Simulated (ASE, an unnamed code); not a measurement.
**A ladder of settings on H11RhC6NClO2 (P-1) (88 atoms)**

Aim: see how far forces, energy, pressure and gap of H11RhC6NClO2 (P-1) (88 atoms) move when the settings change, and what each change costs. A setting counts as converged where the r.m.s. difference of forces stays under 1 % of the r.m.s. force.

Program: the unnamed code. Level of theory: Kohn-Sham DFT, PBE+D3(BJ), PAW (set soft_2), plane waves. Results are calculated unless marked as measured.

Most raw output is cut from this account.

## (1) Set-up

The cell holds 88 atoms: 44 H, 4 Rh, 24 C, 4 N, 4 Cl and 8 O. Cell: a = 14.410 Å, b = 7.475 Å, c = 10.770 Å, α = 79.2°, β = 76.4°, γ = 61.2°. It derives from H11RhC6NClO2 (P-1), repeated 2×1×1. H11RhC6NClO2, space group P-1, structure from the Crystallography Open Database, 2 x 1 x 1 conventional cells; every coordinate displaced by a Gaussian of 0.02 Å; bonds to H set to neutron lengths (C-H 1.089, N-H 1.015, O-H 0.983, B-H 1.19 Å) where the listed ones are shorter.

Limits known from the start: The main run has no spin polarisation, so moments on Rh can't form in it, and no Hubbard term.

## (2) Plane-wave single point

The first run fixes the reference, at a cutoff of 420 eV.

Contents of input.yaml:

```yaml
crystal:
  lattice:
    - [14.4098, 0.0, 0.0]
    - [3.60106, 6.5503, 0.0]
    - [2.52639, 0.91565, 10.42989]
  atoms:
    - { symbol: H, position: [0.47991, 0.17001, 0.12033] }
    - { symbol: H, position: [0.01585, 0.83058, 0.88205] }
    - { symbol: H, position: [0.44523, 0.18175, 0.28573] }
    - { symbol: H, position: [0.05604, 0.81774, 0.71136] }
    [... 78 atom lines left out ...]
    - { symbol: Cl, position: [0.6249, 0.68732, 0.13341] }
    - { symbol: Cl, position: [0.87699, 0.30355, 0.86806] }
    - { symbol: O, position: [0.00131, 0.77065, 0.48232] }
    - { symbol: O, position: [0.50164, 0.22857, 0.52346] }
    - { symbol: O, position: [0.7612, 0.17637, 0.53753] }
    - { symbol: O, position: [0.74032, 0.81629, 0.4603] }
kpoints:
  mp_grid: { grid: [1, 2, 1] }
hamiltonian:
  xc: pbe
  dispersion: d3bj
scf:
  occupations: { method: fermi_dirac, width: 0.025 }
output:
  forces: true
  stress: true
  populations: true
  dos:
    method: { smearing: { sigma: 0.1 } }
    de: 0.1
    projected: { site_lists: { C: [C], Cl: [Cl], H: [H], "N": ["N"], O: [O] } }
  eigenvalues: true
  bader: true
  write_density: true
  write_potential: true
  volumetric_format: npy
  elf: true
```

Started as:

```bash
$ dft run input.yaml --threads 4 --pin off --max-ram 8192MiB --backend cpu --events-out ev --progress --plain --runs-dir out
```

Run time: 5.6 min. Hardware: 4 threads of Arm Neoverse V1, shared host; peak memory 2.4 GiB.

Numbers from this run:

* free energy: -42740.3669 eV
* free energy per atom: -485.6860 eV/atom
* SCF cycles: 12
* pressure: 3.272 GPa
* r.m.s. force component: 1.404 eV/Å
* longest force: 7.858 eV/Å
* Fermi energy: 2.731 eV
* gap (highest filled to lowest empty level): 2.879 eV
* spilling of the projection: 0.01006

The r.m.s. force component of 1.4 eV/Å and the pressure of 3.3 GPa set the scale for the differences below.

## (3) Functional r2SCAN+D3(BJ) (500 eV)

The meta-GGA r2SCAN uses the kinetic energy density as well as the density and its gradient. Besides, the parameters of the dispersion term change with the functional and the cutoff goes from 420 to 500 eV.

This step: Kohn-Sham DFT, r2SCAN+D3(BJ), PAW (set soft_2), plane waves (unnamed code).

input.yaml, the sections that differ from step 2:

```yaml
hamiltonian:
  xc: r2scan
  dispersion: d3bj
output:
  forces: true
  stress: true
  populations: true
  dos:
    method: { smearing: { sigma: 0.08 } }
    de: 0.1
    projected: { site_lists: { C: [C], Cl: [Cl], H: [H], "N": ["N"], O: [O] } }
  eigenvalues: true
# crystal, kpoints, scf: as in step 2
```

Wall time 59 s (4 threads); peak memory 4.5 GiB.

Notices of the run: dispersion damping borrowed.

Forces differ from the reference by 245 meV/Å r.m.s., 17 % of their size; the pressure by -1.7 GPa and the gap by +0.34 eV.

## (4) Own harder PAW set (930 eV)

Another set of potentials is tried, to see how much of the result hangs on them. Both sets freeze the same number of core electrons. Besides, the cutoff goes from 420 to 930 eV.

This step: Kohn-Sham DFT, PBE+D3(BJ), PAW (dft set), plane waves (unnamed code).

Edit input.yaml of step 3 so:

```diff
@@ -10,4 +10,5 @@
 hamiltonian:
-  xc: r2scan
+  xc: pbe
   dispersion: d3bj
+  pseudopotentials: { kind: paw, source: dft }
 scf:
```

The job ended after 98 s (4 threads; peak memory 5.6 GiB; 6.3 min of CPU time).

The program notes that it cut back its work space to fit the memory limit.

Keys that differ from the reference: hamiltonian.pseudopotentials.kind = "paw" and hamiltonian.pseudopotentials.source = "dft".

Forces differ from the reference by 15 meV/Å r.m.s., 1.1 % of their size.

## (5) Dispersion off

The dispersion term is taken out, to show its share in the forces. Such a term doesn't depend on the density, so the levels stay.

This step: Kohn-Sham DFT, PBE, PAW (set soft_2), plane waves (unnamed code).

Edit input.yaml of step 4 so:

```diff
@@ -11,4 +11,2 @@
   xc: pbe
-  dispersion: d3bj
-  pseudopotentials: { kind: paw, source: dft }
 scf:
```

It took 23 s on 4 threads; peak memory 2.4 GiB; 89 s of CPU time.

Forces differ from the reference by 4.9 meV/Å r.m.s., 0.35 % of their size; the pressure by +1.1 GPa.

## (6) Support functions medium

The cell is solved in localised support functions. The level medium gives here a grid of 90×48×60 points and a radius of 3.45 Å. Besides, the program derives a nominal cutoff of 464 eV for this run, against the reference's 420.

This step: Kohn-Sham DFT, PBE+D3(BJ), PAW (set soft_2), localised support functions (medium) (unnamed code).

input.yaml, the sections that differ from step 5:

```yaml
hamiltonian:
  xc: pbe
  dispersion: d3bj
scf:
  occupations: { method: fermi_dirac, width: 0.025 }
  eigensolver: { kind: { support_functions: { accuracy: medium } } }
  max_iter: 150
output:
  forces: true
  stress: true
# crystal, kpoints: as in step 5
```

Elapsed: 2.3 min, on 4 threads; peak memory 2.4 GiB.

The program notes that the band table was not solved further than the SCF left it and it switched symmetry off.

Keys that differ from the reference: support_functions.accuracy = "medium" and scf.max_iter = 150.

Forces differ from the reference by 12 meV/Å r.m.s., 0.84 % of their size, within a tolerance of 1 %; the energy by -4.1 meV/atom and the pressure by -0.037 GPa.

## (7) A run with a doubtful setting

A doubtful change is made on purpose, to see how the program answers.

This step: Kohn-Sham DFT, PBE+D3(BJ), PAW (set soft_2), plane waves (unnamed code).

input.yaml, the sections that differ from step 6:

```yaml
scf:
  occupations: { method: fermi_dirac, width: 0.025 }
  max_iter: 80
output:
  forces: true
basis:
  ecutwfc: "400 K"
# crystal, kpoints, hamiltonian: as in step 6
```

Wall time 0.06 s (4 threads); peak memory 0.081 GiB.

The run ended with an error.

The program's message: “Error: inconsistent input (basis.ecutwfc, kpoints): the smallest per-k basis holds n_pw = 0 plane waves (k-point 1, counted from 0 among those solved) but the deck needs at least 153 band(s) per chann …”

The fault in the input: a cutoff in the wrong unit (basis.ecutwfc = "400 K"). The fix is to take out basis.ecutwfc.

## (8) Cost against change

Differences are against the plane-wave reference (Kohn-Sham DFT, PBE+D3(BJ), PAW (set soft_2), plane waves), whose r.m.s. force component is 1.40 eV/Å. Energies are set beside the reference only for runs with its functional, potentials and electron count. Times are for 4 threads of Arm Neoverse V1, shared host. The reference's time includes Bader charges, the DOS, ELF and grids, which some other runs skip.

| run | Δ force, r.m.s. (meV/Å) | share of r.m.s. force (%) | Δ energy (meV/atom) | Δ pressure (GPa) | Δ gap (eV) | cycles | time | host memory (GiB) |
| --- | --- | --- | --- | --- | --- | --- | --- | --- |
| reference | - | - | - | - | - | 12 | 5.6 min | 2.4 |
| functional r2SCAN+D3(BJ) (500 eV) | 245 | 17.5 | - | -1.67 | 0.335 | 12 | 59 s | 4.5 |
| own harder PAW set (930 eV) | 15.3 | 1.09 | - | 0.0064 | 0.0027 | 15 | 98 s | 5.6 |
| dispersion off | 4.86 | 0.346 | - | 1.10 | 0 | 12 | 23 s | 2.4 |
| support functions medium | 11.8 | 0.838 | -4.15 | -0.0375 | 0.0037 | 12 | 2.3 min | 2.4 |

## (9) What the reference run shows

With the settings judged, the reference run is read for its physics.

Neighbours are counted within 1.34 Å (H-C), 1.27 Å (H-N), 1.85 Å (C-C), 1.56 Å (C-O), 1.79 Å (C-N), 2.55 Å (C-Rh), 2.85 Å (Cl-Rh), 2.58 Å (N-Rh).

Length of the force by element and coordination:

| element | coordination | atoms | mean length of the force (eV/Å) | spread | least | most |
| --- | --- | --- | --- | --- | --- | --- |
| C | all | 24 | 2.73 | 1.83 | 0.889 | 7.46 |
| C | 2 | 8 | 4.35 | 2.21 | 0.993 | 7.46 |
| C | 4 | 16 | 1.93 | 0.788 | 0.889 | 3.28 |
| Cl | all | 4 | 0.301 | 0.126 | 0.146 | 0.474 |
| H | all | 44 | 0.762 | 0.548 | 0.136 | 2.71 |
| N | all | 4 | 1.83 | 0.691 | 0.971 | 2.63 |
| O | all | 8 | 4.43 | 2.25 | 1.11 | 7.86 |
| Rh | all | 4 | 1.37 | 0.490 | 0.804 | 2.13 |

Löwdin charges by element and coordination (they lack the spilled electrons, 0.035 e an atom on average):

| element | coordination | atoms | mean charge (e) | spread | least | most |
| --- | --- | --- | --- | --- | --- | --- |
| C | all | 24 | -0.119 | 0.295 | -0.471 | 0.289 |
| C | 2 | 8 | 0.264 | 0.0156 | 0.244 | 0.289 |
| C | 4 | 16 | -0.310 | 0.144 | -0.471 | -0.158 |
| Cl | all | 4 | -0.503 | 0.0127 | -0.516 | -0.482 |
| H | all | 44 | 0.197 | 0.0327 | 0.155 | 0.300 |
| N | all | 4 | -0.295 | 0.009 | -0.306 | -0.286 |
| O | all | 8 | -0.133 | 0.0126 | -0.153 | -0.111 |
| Rh | all | 4 | 0.378 | 0.0077 | 0.371 | 0.389 |

Bader charges by element and coordination:

| element | coordination | atoms | mean Bader charge (e) | spread | least | most |
| --- | --- | --- | --- | --- | --- | --- |
| C | all | 24 | 0.438 | 0.460 | -0.0834 | 1.11 |
| C | 2 | 8 | 1.06 | 0.0259 | 1.02 | 1.11 |
| C | 4 | 16 | 0.128 | 0.174 | -0.0834 | 0.335 |
| Cl | all | 4 | -0.599 | 0.0099 | -0.608 | -0.582 |
| H | all | 44 | 0.0641 | 0.108 | 0.0063 | 0.410 |
| N | all | 4 | -1.02 | 0.0149 | -1.03 | -0.994 |
| O | all | 8 | -1.17 | 0.0159 | -1.19 | -1.14 |
| Rh | all | 4 | 0.617 | 0.0092 | 0.603 | 0.627 |

States in the cell by windows of 1 eV, zero at the Fermi level; the larger projections on atomic orbitals stand beside the total:

| from (eV) | to (eV) | total | C p | H s | O p | Cl p | N p | C s |
| --- | --- | --- | --- | --- | --- | --- | --- | --- |
| -14 | -13 | 3.4 | 0.5 | 1.0 | 0.0 | 0.0 | 0.0 | 1.6 |
| -13 | -12 | 0.0 | 0.0 | 0.0 | 0.0 | 0.0 | 0.0 | 0.0 |
| -12 | -11 | 16.0 | 2.8 | 4.9 | 0.0 | 0.0 | 2.3 | 5.2 |
| -11 | -10 | 15.9 | 1.2 | 0.1 | 6.2 | 0.0 | 0.2 | 3.8 |
| -10 | -9 | 7.3 | 2.7 | 1.2 | 0.7 | 0.0 | 1.8 | 0.1 |
| -9 | -8 | 28.0 | 10.5 | 1.7 | 9.5 | 0.1 | 2.1 | 0.9 |
| -8 | -7 | 38.6 | 14.5 | 2.8 | 14.6 | 0.3 | 1.4 | 1.4 |
| -7 | -6 | 12.1 | 7.0 | 3.1 | 0.2 | 0.1 | 1.0 | 0.3 |
| -6 | -5 | 19.3 | 10.2 | 6.0 | 0.1 | 0.5 | 1.6 | 0.2 |
| -5 | -4 | 31.4 | 13.9 | 7.4 | 0.6 | 5.5 | 1.3 | 0.5 |
| -4 | -3 | 23.5 | 2.7 | 2.5 | 1.1 | 7.0 | 2.7 | 0.5 |
| -3 | -2 | 23.8 | 1.2 | 0.2 | 1.6 | 8.6 | 0.3 | 0.1 |
| -2 | -1 | 8.2 | 0.2 | 0.0 | 0.0 | 0.2 | 0.1 | 0.2 |
| -1 | 1 | 0.0 | 0.0 | 0.0 | 0.0 | 0.0 | 0.0 | 0.0 |
| 1 | 2 | 13.2 | 5.3 | 0.3 | 2.1 | 0.6 | 0.3 | 0.9 |
| 2 | 3 | 19.8 | 9.9 | 0.2 | 4.1 | 0.3 | 0.3 | 1.1 |
| 3 | 4 | 7.4 | 3.9 | 0.2 | 1.6 | 0.0 | 0.0 | 0.4 |
| 4 | 5 | 11.9 | 1.6 | 4.0 | 0.1 | 0.1 | 0.2 | 1.7 |

Between -26 and -14 eV lie 45 more states.

The stored curve holds about 272 of the 304 electrons; the rest, give or take the few that broadening carries across the Fermi level, lie in deeper levels below its range.

Not all projections were asked for or kept, so they needn't add up to the total.

The levels nearest the highest filled one (over half full), pooled over k-points and spins:

| level less the highest filled one (eV) | occupation |
| --- | --- |
| -0.138 | 2 |
| -0.118 | 2 |
| -0.0677 | 2 |
| -0.0566 | 2 |
| -0.0018 | 2 |
| 0 | 2 |
| 2.88 | 0 |
| 2.89 | 0 |
| 2.93 | 0 |
| 2.95 | 0 |
| 3.00 | 0 |
| 3.03 | 0 |

Valence density in the ac plane at fractional y = 0.304, with atoms of C and N and Cl and H within 0.2 Å of it. It is the smooth field of the valence electrons, not physical close to the nuclei.

Values in e/Å³, 13 rows by 16 columns, each cell a mean:
```
0.0 0.0 0.0 0.0 0.1 0.7 0.6 0.1 0.0 0.0 0.0 0.0 0.1 0.7 0.6 0.1
0.0 0.0 0.1 0.0 0.1 1.2 1.2 0.3 0.0 0.0 0.1 0.0 0.1 1.2 1.2 0.3
0.0 0.0 0.1 0.0 0.1 0.6 1.0 0.2 0.0 0.0 0.1 0.0 0.1 0.6 1.0 0.2
0.0 0.0 0.0 0.0 0.0 0.1 0.2 0.1 0.0 0.0 0.0 0.0 0.0 0.1 0.2 0.1
0.1 0.0 0.0 0.0 0.0 0.1 0.5 0.5 0.1 0.0 0.0 0.0 0.0 0.1 0.5 0.5
0.5 0.0 0.1 0.4 0.2 0.1 0.7 2.3 0.5 0.0 0.1 0.4 0.2 0.1 0.7 2.2
0.8 0.0 0.2 1.3 0.7 0.0 0.1 1.4 0.9 0.0 0.2 1.2 0.6 0.0 0.1 1.4
0.1 0.0 0.2 1.3 0.8 0.1 0.0 0.1 0.1 0.0 0.2 1.2 0.8 0.1 0.0 0.1
0.0 0.0 0.1 0.5 0.4 0.1 0.1 0.0 0.0 0.0 0.1 0.5 0.3 0.1 0.1 0.0
0.0 0.0 0.1 0.2 0.8 0.7 0.7 0.3 0.0 0.0 0.1 0.2 0.7 0.6 0.6 0.3
0.1 0.0 0.1 0.1 1.6 2.5 1.5 0.8 0.1 0.0 0.1 0.1 1.6 2.4 1.4 0.8
0.1 0.0 0.1 0.1 0.5 1.1 0.4 0.3 0.1 0.0 0.1 0.1 0.6 1.1 0.4 0.4
0.0 0.0 0.0 0.0 0.1 0.2 0.1 0.0 0.0 0.0 0.0 0.0 0.1 0.2 0.1 0.0
```
Columns run along a (14.4 Å), rows up along c (10.8 Å). Atoms in or near the plane, at fractional coordinates: C at (0.23, 0.45), N at (0.32, 0.19), Cl at (0.38, 0.87), H at (0.81, 0.09), C at (0.73, 0.45), Cl at (0.88, 0.87).

Electrostatic potential energy in the ac plane at fractional y = 0.304, with atoms of C and N and Cl and H within 0.2 Å of it. With pseudopotentials it is smooth inside the atoms' cores, unlike the true potential.

Ten even steps from '0' (-46 eV) to '9' (7 eV), each cell a mean:
```
99999999999999889999999999999999999899999
99999999999997435899999999999999985336999
99999999999995000489999999999999972002799
99999999999997200289999999999999984000599
99999999999999744699999999999999998535799
99999999999999998999999999999999999989999
99999999999999999999999999999999999999999
99999999999999999899999999999999999999899
99999999999999997547899999999999999986458
89999999999999996002799999999999999982005
69999999888999997300479999999889999985102
48999998546899999862269999987457999998742
79999996100699999998789999984003899999987
99999998300589999999999999996102799999999
99999999866899999999999999998767899999999
99999999878899999999999999998888999999999
99999999878899999999999999999888999999999
99999999988878887789999999999988888887899
99999999998511551158999999999997324741379
99999999998500251037999999999997100530058
99999999999842587568999999999999623775579
99999999999854899999999999999999625899999
99999999999987899999999999999999878999999
99999999999999999999999999999999999999999
```
Columns run along a (14.4 Å; values clipped at the 3rd and 97th percentile), rows up along c (10.8 Å). Atoms in or near the plane, at fractional coordinates: C at (0.23, 0.45), N at (0.32, 0.19), Cl at (0.38, 0.87), H at (0.81, 0.09), C at (0.73, 0.45), Cl at (0.88, 0.87).

Forces differ by site in this geometry: C atoms with 2 neighbours bear 4.4 eV/Å on average, against 1.9 eV/Å for those with 4. Mean Löwdin charges: C -0.12, Cl -0.50, H +0.20, N -0.30, O -0.13, Rh +0.38 e (they miss 1.0 % of the electrons, so they add up to more than the cell's charge). Mean Bader charges: C +0.44, Cl -0.60, H +0.06, N -1.02, O -1.17, Rh +0.62 e.

[end of part 1 of 2]

[Logs are printed without paths, hosts, clocks, repeated set-up lines and the standing remarks that a program may print on its own settings, such as how far it seeks lower states.]

[Hosts, paths, dates, database ids (printed as entryN), source tags and the programs' standing remarks are cut or masked in the printed files.]
